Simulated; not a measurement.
# Charge state 0 of O_F in LaOF (P4/nmm), part 3 of 3

Aim: the structure, spin and electronic states of O_F in LaOF (P4/nmm) with charge 0. The model is a cell of 72 host atoms with 1 F taken out and 1 O put in.

Plane-wave PAW DFT, PBEsol and r2SCAN; relaxation and single points of a defect supercell.

So far: The structure; Relaxation, PBEsol; Single point on the relaxed structure.

## 3. Single point on the relaxed structure (continued)

Level of this step: plane-wave PAW DFT, PBEsol; single point of a neutral defect supercell on the structure relaxed with PBEsol.

Valence density in the ac plane at fractional y = 0.667, through the centre, with atoms of La and O and F within 0.45 Å of it. It is the smooth field of the valence electrons, not physical close to the nuclei.

Ten steps, logarithmic in the rise over the least value, from '_' (0.01 × 1e0 e/Å³) to '@' (9.09 × 1e0 e/Å³), each cell a mean:
```
::..__________..::--::::....--**%%%%**--....::::--
..______________..::------::::--====--::::------::
..______________..::========::........::========::
..______________..--==++++==--::----::--==++++==::
::..__________..::----==------++****++----====----
--::..::::::..::--==----::::==##@@@@##--::::----==
------==++==----------::....--**%%%%**--....::----
::--++******++--::::....__..::--====--....__....::
::==**********==....________............________..
..--++******++--..__________..::----::..__________
::::--======--::::::..____..--++****++::..____..::
::::..........::----::......==##@@@@**--......::--
::..__________..::--::::..::--**%%%%**--::..::::--
..______________..::--------::--====--::--------::
..______________..::==++++==--::....::--==++++==::
..______________..::==++++==--::::::::--==++++==::
::..__________..::----====----==****==----====----
--::::::::::..::------::::::==##%%%%**--::::::----
----==++++++----------::....--**%%%%**--....::----
::==++******++--::::....__..::--====--::..__......
::==**********==..__________..........____________
..--++******++--..__________....::::..____________
::::--======--::::::....____::==****==::____....::
::............::----::..__..--##@@@@##--......::--
```
Columns run along a (9.0 Å), rows up along c (11.6 Å). Atoms in or near the plane, at fractional coordinates: La at (0.17, 0.14), O at (0.67, 0.25), F at (0.67, 0.00), La at (0.17, 0.64), O at (0.67, 0.75), O at (0.67, 0.50).

## 4. Single point on the relaxed structure, r2SCAN

r2SCAN on the same structure is run to see how far the result rests on the functional, though not on the errors that semilocal functionals share; the sampling changes too, to one point at (¼, ¼, ¼), so differences hold both changes.

The sampling is now one point at (¼, ¼, ¼).

q0_M1.r2scan/input.yaml reads:

```yaml
crystal:
  checkpoint: "../q0_M1.relax.run"
  host: checkpoint
basis:
  ecutwfc: 500
  xc_grid: 2
hamiltonian:
  xc: r2scan
kpoints:
  mp_grid: { grid: [1, 1, 1], shift: [0.25, 0.25, 0.25] }
magnetization:
  spin_polarized: true
  initial_magnetization: 1
  spin_locking: { lock_magnetization: hard }
scf:
  occupations: { method: fermi_dirac, width: 0.01 }
  max_iter: 60
output:
  forces: true
  eigenvalues: true
  charged_corrections:
    epsilon: [3.78, 3.78, 3.33]
    static_epsilon: [17.99, 17.99, 12.96]
    defect_position: [0.666667, 0.666667, 0.5]
checkpoint:
  write: "../q0_M1.r2scan.run"
  compress: false
  write_wavefunctions: false
  write_every: 100000
```

Command:

```console
dft run input.yaml --threads 4 --pin off --max-ram 7536MiB --backend cpu --events-out ev --progress --plain --runs-dir out
```

Numbers of over 12 decimals in the logs are rounded to 6 here.

The program printed:

```text
[...]
Warning: This run holds its total moment fixed (magnetization.spin_locking.lock_magnetization: hard) and mixes its density by anderson or broyden (scf.mixing.algorithm, typed or taken by auto). [...]
[...]
Crystal: 72 atoms, lattice volume = 1131.773 Å³
Basis set: ecut = 500 eV, 28693 PW (Γ), exchange–correlation on 144×180×180 points (8 copies of the dense FFT grid, shifted against one another)
Bands: 360, of which v1, the nominal top of the filled ones, is band 288 counted from 1 (287 counted from 0)
Symmetry: 1 space group operations
[...]
k-points: 1
[...]
Starting moments: Σ|m| = 1 μB on 1 of 72 sites
[...]
Entropy (-TS):   -0.001104 eV (-0.015 meV/atom)
Fermi energy:    8.113926 (↑ 10.654261, ↓ 8.113713) eV
[...]
--- Forces (eV/Å), atoms counted from 1 ---
  atom   1  La    -0.00886683    -0.02502497     0.11797202
  atom   2  La     0.01452079    -0.05136957     0.10386337
  [... 30 atoms left out ...]
  atom  33  F     -0.01773200     0.01798221     0.00012524
  [... 4 atoms left out ...]
  atom  38  La    -0.20269225     0.00334335    -0.03385491
  atom  39  La     0.17253495     0.00563446    -0.00513963
  [... 5 atoms left out ...]
  atom  45  O      0.00322533    -0.00006353     0.03984962
  [... 13 atoms left out ...]
  atom  59  La    -0.01473203    -0.15697129     0.01360196
  atom  60  La     0.00720281     0.16674853     0.00818500
  [... 6 atoms left out ...]
  atom  67  F     -0.02125244    -0.01803374     0.00346864
  atom  68  F      0.02003582     0.01351248     0.00281081
  atom  69  F      0.01707271    -0.01335219     0.00762417
  [... 2 atoms left out ...]
  atom  72  O      0.01369875    -0.00768636     0.02236179
  max |Σ_I F_I| component: 1.23e-2 eV/Å
--- Band table (eV) ---
[...]
[key lines of the parts left out:]
SCF converged after 29 iterations
Magnetization: 1.0000 μB (288.0000 up, 287.0000 down)
Free energy (F): -183354.467405 eV
```

Run time: 5.4 min. Hardware: 4 threads of Arm Neoverse V2, shared host; peak memory 5.8 GiB.

Under r2SCAN at one point at (¼, ¼, ¼) the largest force component on this structure is 0.20 eV/Å, so it isn't at rest in these settings. Filled and empty levels lie 0.09 eV apart, against 0.04 eV under PBEsol at the same k-points.

The largest moments in the atoms' spheres: O72 0.27, O25 0.10, O26 0.09, O63 0.05, O29 0.05, O28 0.05 μB.

From the caveats of place-levels on the PBEsol run of this state at a 2×2×2 shifted mesh, each cut to its opening words:

- charge 0 (1 μB): its displacements don't fall off away from the defect: farther atoms stand 0.02 Å off the host's places

## 5. Summary of results

```yaml
charge: 0
total_moment: 1.00 μB, locked in the input
energy_gained_in_the_first_finished_relaxation_of_this_state_as_set_up: 0.79 eV, from the randomly displaced start
largest_displacement_from_the_ideal_sites_pbesol: 0.11 Å
neighbours_of_o72_pbesol: La 2.46, La 2.47, La 2.52, La 2.53, O 2.89, F 2.92, F 2.93, F 2.93, F 2.93, O 2.96 Å
move_of_o72_off_its_site: 0.04 Å
states_at_the_filling_edge: filled in part
largest_moment_in_an_atom_s_sphere: 0.18 μB on O72
largest_moment_in_an_atom_s_sphere: 0.27 μB on O72
```

At charge 0 the cell relaxes by 0.79 eV from its start (a figure that depends in part on that start) in its first finished relaxation; after the last one (PBEsol) atoms stand up to 0.11 Å from the ideal sites. place-levels (PBEsol) holds charge 0 at 1 μB, and puts (0/−1) at 0.11 eV above the valence top, with a gap of 4.61 eV. The energy fell by 0.790 eV from the randomly displaced start; against the sites as typed, La60 ends farthest off, by 0.11 Å, once the mean shift is taken out. Under PBEsol at a 2×2×2 shifted mesh the largest force component on this structure is 0.13 eV/Å, so it isn't at rest in these settings. Under PBEsol at a 2×2×2 shifted mesh, some levels at the filling edge are filled in part, under a smearing of 0.01 eV. Limits: PBEsol makes the gap too small and tends to spread out bound carriers; spin–orbit coupling, which can matter with heavy atoms, is left out; force components of up to 0.13 eV/Å remain in a run at the final settings.

[Logs are printed without paths, hosts, clocks, repeated set-up lines and the standing remarks that a program may print on its own settings, such as how far it seeks lower states.]

[Hosts, paths, dates, database ids (printed as entryN), source tags and the programs' standing remarks are cut or masked in the printed files.]

[A defect's name tells the site on which it was built; relaxed atoms can leave that site.]

[For some hosts the program warned that the k-mesh of the response run may be too coarse for force constants and the static dielectric constant; such warnings are not shown here.]
